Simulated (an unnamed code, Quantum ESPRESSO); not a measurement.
**CaF2 (Fluorite): third-order response**

Which lines does CaF2 (Fluorite) show in Raman and infrared spectra?

Calculated with Quantum ESPRESSO 8.0 development, patched; DFT LDA, scalar-relativistic, plane waves, PseudoDojo norm-conserving pseudopotentials.

**What experiment says.**

“Microwave characterisation of CaF2 at cryogenic temperatures using a dielectric resonator technique” (2012, arxiv:1209.0110) reports for CaF2, fluorite, by TE011 dielectric resonator (Bridgman-grown crystal machined into a cylinder, 81 K): static dielectric constant (real relative permittivity at 29.25 GHz, 81 K) 6.505 ± 0.026 [Microwave value at 29.25 GHz; uncertainty dominated by sample dimensions].

### 1. The structure

It takes space group Fm-3m (No. 225, cubic). The conventional cell has a = 5.462 Å, b = 5.462 Å, c = 5.462 Å, α = 90.00°, β = 90.00°, γ = 90.00°. Ca has 8 F at 2.37 Å nearest. F has 4 Ca at 2.37 Å nearest. Farther neighbours and most contacts between anions are not listed.

### 2. A first look

A cheap run with smearing and empty bands tells whether the crystal has a gap, which decides between fixed occupations and smearing later on.

Contents of probe.in:

```
&CONTROL
  calculation = 'scf'
  prefix      = 'x'
  outdir      = './tmp'
  pseudo_dir  = './pseudo'
  tprnfor     = .true.
  tstress     = .true.
  verbosity   = 'high'
/
&SYSTEM
  ibrav       = 0
  nat         = 3
  ntyp        = 2
  ecutwfc     = 84.0
  occupations = 'smearing'
  smearing    = 'gaussian'
  degauss     = 0.01
/
&ELECTRONS
  conv_thr         = 1.0d-07
  mixing_beta      = 0.7
  electron_maxstep = 100
/
ATOMIC_SPECIES
 Ca     40.0780  Ca.upf
 F      18.9984  F.upf
CELL_PARAMETERS angstrom
    -2.731000000    0.000000000    2.731000000
     0.000000000    2.731000000    2.731000000
    -2.731000000    2.731000000    0.000000000
ATOMIC_POSITIONS crystal
 Ca     0.000000000   0.000000000   0.000000000
 F      0.750000000   0.750000000   0.750000000
 F      0.250000000   0.250000000   0.250000000
K_POINTS automatic
 6 6 6 0 0 0
```

Run with:

```sh
> OMP_NUM_THREADS=1 mpirun -n 2 pw.x -nk 2 -in probe.in > probe.out
```

Output:

```text
[banners, grids, parts of the stress and lines that vanish by symmetry left out]
Program PWSCF v.8.0dev
     Message from routine setup:
     using ibrav=0 with symmetry is DISCOURAGED, use correct ibrav instead
[...]
kinetic-energy cutoff     =      84.0000  Ry
     charge density cutoff     =     336.0000  Ry
     scf convergence threshold =      1.0E-07
[...]
Exchange-correlation= SLA-PW-NOGX-NOGC
                           (   1   4   0   0   0   0   0)
[...]
48 Sym. Ops., with inversion, found
[...]
(     0          1          0      )
                  (     0          0          1      )
[...]
(  0.0000000  1.0000000  0.0000000 )
                  (  0.0000000  0.0000000  1.0000000 )
[...]
(     1          0         -1      )
                  (     0          0         -1      )
[...]
(     0          1         -1      )
                  (     0          1          0      )
[...]
( -1.0000000  0.0000000  0.0000000 )
                  (  0.0000000  1.0000000  0.0000000 )
[...]
number of k points=    16  Gaussian smearing, width (Ry)=  0.0100
[...]
End of self-consistent calculation
[...]
the Fermi energy is     9.3547 ev
!    total energy              =    -176.20077869 Ry
[...]
convergence has been achieved in   8 iterations
[...]
atom    1 type  1   force =     0.00000000    0.00000000   -0.00000000
     atom    2 type  2   force =    -0.00000000   -0.00000000   -0.00000000
     atom    3 type  2   force =    -0.00000000   -0.00000000    0.00000000
[...]
Total force =     0.000000     Total SCF correction =     0.000000
[...]
total   stress  (Ry/bohr**3)                   (kbar)     P=      -67.45
[...]
XML data file, charge density, pseudopotentials, collected wavefunctions

   JOB DONE.
```

Wall time 6.1 s (2 MPI ranks of AMD EPYC 9R14 (Zen 4), shared host); 12 s of CPU time.

Numbers from this step:

```
volume per atom   : 13.58 Å³
pressure          : -6.745 GPa
gap on the k-mesh : 6.947 eV
```

A gap of 6.9 eV opens on this mesh, so the crystal is taken as an insulator; the start stands at -6.7 GPa.

### 3. Relaxation

The relaxation runs at a cutoff a fifth above that of the response, since stress converges more slowly with the basis than frequencies do. Forces and stress are brought to rest with tight thresholds.

Contents of relax.in:

```
&CONTROL
  calculation   = 'vc-relax'
  prefix        = 'x'
  outdir        = './tmp'
  pseudo_dir    = './pseudo'
  tprnfor       = .true.
  tstress       = .true.
  forc_conv_thr = 2.0d-05
  etot_conv_thr = 1.0d-07
  nstep         = 40
/
&SYSTEM
  ibrav       = 0
  nat         = 3
  ntyp        = 2
  ecutwfc     = 101
  occupations = 'fixed'
  nbnd        = 14
/
&ELECTRONS
  conv_thr         = 1.0d-11
  mixing_beta      = 0.7
  electron_maxstep = 100
/
&IONS
/
&CELL
  press_conv_thr = 0.2
/
ATOMIC_SPECIES
 Ca     40.0780  Ca.upf
 F      18.9984  F.upf
CELL_PARAMETERS angstrom
    -2.731000000    0.000000000    2.731000000
     0.000000000    2.731000000    2.731000000
    -2.731000000    2.731000000    0.000000000
ATOMIC_POSITIONS crystal
 Ca     0.000000000   0.000000000   0.000000000
 F      0.750000000   0.750000000   0.750000000
 F      0.250000000   0.250000000   0.250000000
K_POINTS automatic
 6 6 6 0 0 0
```

Run with:

```sh
> OMP_NUM_THREADS=1 mpirun -n 2 pw.x -nk 2 -in relax.in > relax.out
```

Output:

```text
[banners, grids, parts of the stress and lines that vanish by symmetry left out]
[banner, memory and clock lines left out]
Program PWSCF v.8.0dev

[...]
kinetic-energy cutoff     =     101.0000  Ry
     charge density cutoff     =     404.0000  Ry
     scf convergence threshold =      1.0E-11
[...]
energy convergence thresh.=      1.0E-07
     force convergence thresh. =      2.0E-05
     press convergence thresh. =      2.0E-01
     Exchange-correlation= SLA-PW-NOGX-NOGC
                           (   1   4   0   0   0   0   0)
[...]
48 Sym. Ops., with inversion, found
[...]
number of k points=    16
[...]
End of self-consistent calculation
[...]
highest occupied, lowest unoccupied level (ev):     2.9672    9.9147
!    total energy              =    -176.20082588 Ry
[...]
convergence has been achieved in  11 iterations
[...]
atom    1 type  1   force =    -0.00000000   -0.00000000    0.00000000
     atom    2 type  2   force =    -0.00000000   -0.00000000    0.00000000
     atom    3 type  2   force =     0.00000000    0.00000000    0.00000000
     Total force =     0.000000     Total SCF correction =     0.000000
[...]
total   stress  (Ry/bohr**3)                   (kbar)     P=      -67.05
[...]
number of bfgs steps    =   0
[...]
CELL_PARAMETERS (angstrom)
[...]
ATOMIC_POSITIONS (crystal)
Ca               0.0000000000        0.0000000000       -0.0000000000
F                0.7500000000        0.7500000000        0.7500000000
F                0.2500000000        0.2500000000        0.2500000000
[...]
New effective cutoffs (rho, wfc):  412.52  103.34
[...]
End of self-consistent calculation
[...]
highest occupied, lowest unoccupied level (ev):     3.3076   10.4606
!    total energy              =    -176.20426161 Ry
[...]
convergence has been achieved in   7 iterations
[...]
atom    1 type  1   force =    -0.00000000   -0.00000000    0.00000000
     atom    2 type  2   force =     0.00000000    0.00000000    0.00000000
     atom    3 type  2   force =     0.00000000    0.00000000    0.00000000
     Total force =     0.000000     Total SCF correction =     0.000000
[...]
total   stress  (Ry/bohr**3)                   (kbar)     P=      -40.87
[...]
number of bfgs steps    =   1
[...]
CELL_PARAMETERS (angstrom)
[...]
ATOMIC_POSITIONS (crystal)
Ca               0.0000000000        0.0000000000       -0.0000000000
[...]
New effective cutoffs (rho, wfc):  426.89  106.94
[...]
End of self-consistent calculation
[...]
highest occupied, lowest unoccupied level (ev):     3.8426   11.3134
!    total energy              =    -176.20588859 Ry
[...]
convergence has been achieved in   9 iterations
[...]
atom    1 type  1   force =     0.00000000    0.00000000    0.00000000
     atom    2 type  2   force =     0.00000000    0.00000000   -0.00000000
     atom    3 type  2   force =     0.00000000    0.00000000    0.00000000
     Total force =     0.000000     Total SCF correction =     0.000000
[...]
total   stress  (Ry/bohr**3)                   (kbar)     P=        7.21
[...]
number of bfgs steps    =   2
[...]
CELL_PARAMETERS (angstrom)
[...]
ATOMIC_POSITIONS (crystal)
[...]
New effective cutoffs (rho, wfc):  424.75  106.40
[...]
End of self-consistent calculation
[...]
highest occupied, lowest unoccupied level (ev):     3.7621   11.1854
!    total energy              =    -176.20593129 Ry
[...]
convergence has been achieved in   8 iterations
[...]
atom    1 type  1   force =     0.00000000    0.00000000    0.00000000
     atom    2 type  2   force =     0.00000000    0.00000000   -0.00000000
     atom    3 type  2   force =     0.00000000    0.00000000    0.00000000
     Total force =     0.000000     Total SCF correction =     0.000000
[...]
total   stress  (Ry/bohr**3)                   (kbar)     P=       -0.58
[...]
number of bfgs steps    =   3
[...]
CELL_PARAMETERS (angstrom)
[...]
ATOMIC_POSITIONS (crystal)
[...]
New effective cutoffs (rho, wfc):  424.91  106.44
[...]
End of self-consistent calculation
[...]
highest occupied, lowest unoccupied level (ev):     3.7680   11.1949
!    total energy              =    -176.20593158 Ry
[...]
convergence has been achieved in   5 iterations
[...]
atom    1 type  1   force =     0.00000000    0.00000000   -0.00000000
     atom    2 type  2   force =     0.00000000    0.00000000    0.00000000
     atom    3 type  2   force =    -0.00000000   -0.00000000   -0.00000000
     Total force =     0.000000     Total SCF correction =     0.000000
[...]
total   stress  (Ry/bohr**3)                   (kbar)     P=       -0.01
[...]
number of bfgs steps    =   4
[...]
small trust_radius: resetting bfgs history
[...]
CELL_PARAMETERS (angstrom)
[...]
ATOMIC_POSITIONS (crystal)
[...]
New effective cutoffs (rho, wfc):  424.91  106.44
[...]
End of self-consistent calculation
[...]
highest occupied, lowest unoccupied level (ev):     3.7681   11.1950
!    total energy              =    -176.20593158 Ry
[...]
convergence has been achieved in   2 iterations
[...]
atom    1 type  1   force =     0.00000000    0.00000000    0.00000000
     atom    2 type  2   force =     0.00000000    0.00000000   -0.00000000
     atom    3 type  2   force =    -0.00000000   -0.00000000    0.00000000
     Total force =     0.000000     Total SCF correction =     0.000000
[...]
total   stress  (Ry/bohr**3)                   (kbar)     P=       -0.00
[...]
bfgs converged in   6 scf cycles and   5 bfgs steps
[...]
End of BFGS Geometry Optimization
     Final enthalpy           =    -176.2059315784 Ry
     File ./tmp/x.bfgs deleted, as requested
[...]
CELL_PARAMETERS (angstrom)
[...]
ATOMIC_POSITIONS (crystal)
[...]
F                0.7500000000        0.7500000000        0.7500000000
F                0.2500000000        0.2500000000        0.2500000000
[...]
Final scf calculation at the relaxed structure.
[...]
kinetic-energy cutoff     =     101.0000  Ry
     charge density cutoff     =     404.0000  Ry
     scf convergence threshold =      1.0E-13
[...]
press convergence thresh. =      2.0E-01
     Exchange-correlation= SLA-PW-NOGX-NOGC
                           (   1   4   0   0   0   0   0)
[...]
48 Sym. Ops., with inversion, found
[...]
number of k points=    16
[...]
c_bands:  1 eigenvalues not converged
[...]
End of self-consistent calculation
[...]
highest occupied, lowest unoccupied level (ev):     3.7681   11.1950
!    total energy              =    -176.20592231 Ry
[...]
convergence has been achieved in  14 iterations
[...]
atom    1 type  1   force =     0.00000000    0.00000000    0.00000000
     atom    2 type  2   force =    -0.00000000    0.00000000   -0.00000000
     atom    3 type  2   force =     0.00000000   -0.00000000    0.00000000
     Total force =     0.000000     Total SCF correction =     0.000000
[...]
total   stress  (Ry/bohr**3)                   (kbar)     P=       -0.08
[...]
XML data file, charge density, pseudopotentials, collected wavefunctions
```

It took 40 s on 2 MPI ranks.

The steps of the relaxation:

| step | energy less that of the first step (eV) | largest force (eV/Å) | pressure (GPa) | volume (Å³) |
| --- | --- | --- | --- | --- |
| 1 | 0.0000 | 0.0000 | -6.71 | 40.74 |
| 2 | -0.0467 | 0.0000 | -4.09 | 39.36 |
| 3 | -0.0689 | 0.0000 | 0.72 | 37.39 |
| 4 | -0.0695 | 0.0000 | -0.06 | 37.67 |
| 5 | -0.0695 | 0.0000 | 0.00 | 37.65 |
| 6 | -0.0695 | 0.0000 | 0.00 | 37.65 |
| 7 | -0.0693 | 0.0000 | -0.01 | 37.65 |

| conventional cell, symmetrised | before | after | change |
| --- | --- | --- | --- |
| a (Å) | 5.462 | 5.320 | -2.6 % |
| b (Å) | 5.462 | 5.320 | -2.6 % |
| c (Å) | 5.462 | 5.320 | -2.6 % |
| volume (Å³/atom) | 13.58 | 12.55 | -7.6 % |

Final coordinates:

```xyz
3
Lattice="-2.6602 0.0000 2.6602 0.0000 2.6602 2.6602 -2.6602 2.6602 0.0000" Properties=species:S:1:pos:R:3 pbc="T T T"
Ca    0.0000    0.0000    0.0000
F    -3.9903    3.9903    3.9903
F    -1.3301    1.3301    1.3301
```

The last row of the table of steps is pw.x's closing run on a basis chosen anew for the final cell, so its energy can jump.

Read from the output:

```yaml
volume_per_atom: 12.55 Å³
pressure: -0.008 GPa
gap_on_the_k_mesh: 7.427 eV
```

The volume changes by -7.6 % from the cell with which this run began.

### 4. Self-consistent run for the response

The response is built on this ground state, so it is converged far tighter than an energy would need. With a gap, occupations are fixed, which also allows the response to an electric field.

Contents of scf.in:

```
&CONTROL
  calculation = 'scf'
  prefix      = 'x'
  outdir      = './tmp'
  pseudo_dir  = './pseudo'
  tprnfor     = .true.
  tstress     = .true.
/
&SYSTEM
  ibrav       = 0
  nat         = 3
  ntyp        = 2
  ecutwfc     = 84.0
  occupations = 'fixed'
  nbnd        = 14
/
&ELECTRONS
  conv_thr         = 1.0d-12
  mixing_beta      = 0.7
  electron_maxstep = 100
/
ATOMIC_SPECIES
 Ca     40.0780  Ca.upf
 F      18.9984  F.upf
CELL_PARAMETERS angstrom
    -2.660210979    0.000000000    2.660210979
     0.000000000    2.660210979    2.660210979
    -2.660210979    2.660210979    0.000000000
ATOMIC_POSITIONS crystal
 Ca     0.000000000   0.000000000   0.000000000
 F      0.750000000   0.750000000   0.750000000
 F      0.250000000   0.250000000   0.250000000
K_POINTS automatic
 8 8 8 0 0 0
```

Run with:

```sh
> OMP_NUM_THREADS=1 mpirun -n 2 pw.x -nk 2 -in scf.in > scf.out
```

Output:

```text
[banners, grids, parts of the stress and lines that vanish by symmetry left out]
[banner, memory and clock lines left out]
Program PWSCF v.8.0dev

[...]
kinetic-energy cutoff     =      84.0000  Ry
     charge density cutoff     =     336.0000  Ry
     scf convergence threshold =      1.0E-12
[...]
Exchange-correlation= SLA-PW-NOGX-NOGC
                           (   1   4   0   0   0   0   0)
[...]
48 Sym. Ops., with inversion, found
[...]
number of k points=    29
[...]
c_bands:  1 eigenvalues not converged
     c_bands: 3 eigenvalues not converged on the other pools
[...]
c_bands:  1 eigenvalues not converged
     c_bands: 1 eigenvalues not converged on the other pools
[...]
End of self-consistent calculation
[...]
highest occupied, lowest unoccupied level (ev):     3.7680   11.1950
!    total energy              =    -176.20587435 Ry
[...]
convergence has been achieved in  14 iterations
[...]
atom    1 type  1   force =    -0.00000000   -0.00000000   -0.00000000
     atom    2 type  2   force =    -0.00000000   -0.00000000    0.00000000
     atom    3 type  2   force =     0.00000000    0.00000000    0.00000000
     Total force =     0.000000     Total SCF correction =     0.000000
[...]
total   stress  (Ry/bohr**3)                   (kbar)     P=       -0.11
[...]
XML data file, charge density, pseudopotentials, collected wavefunctions
```

It took 14 s on 2 MPI ranks.

Read from the output:

```
pressure : -0.01100 GPa
```

The cell stands at -0.011 GPa, close enough for phonons.

(Part 1 of 3 ends here.)

[Host names and launcher messages were left out of these logs when they were recorded.]

[Logs are printed without paths, hosts, clocks, repeated set-up lines and the standing remarks that a program may print on its own settings, such as how far it seeks lower states.]

[Hosts, paths, dates, database ids (printed as entryN), source tags and the programs' standing remarks are cut or masked in the printed files.]
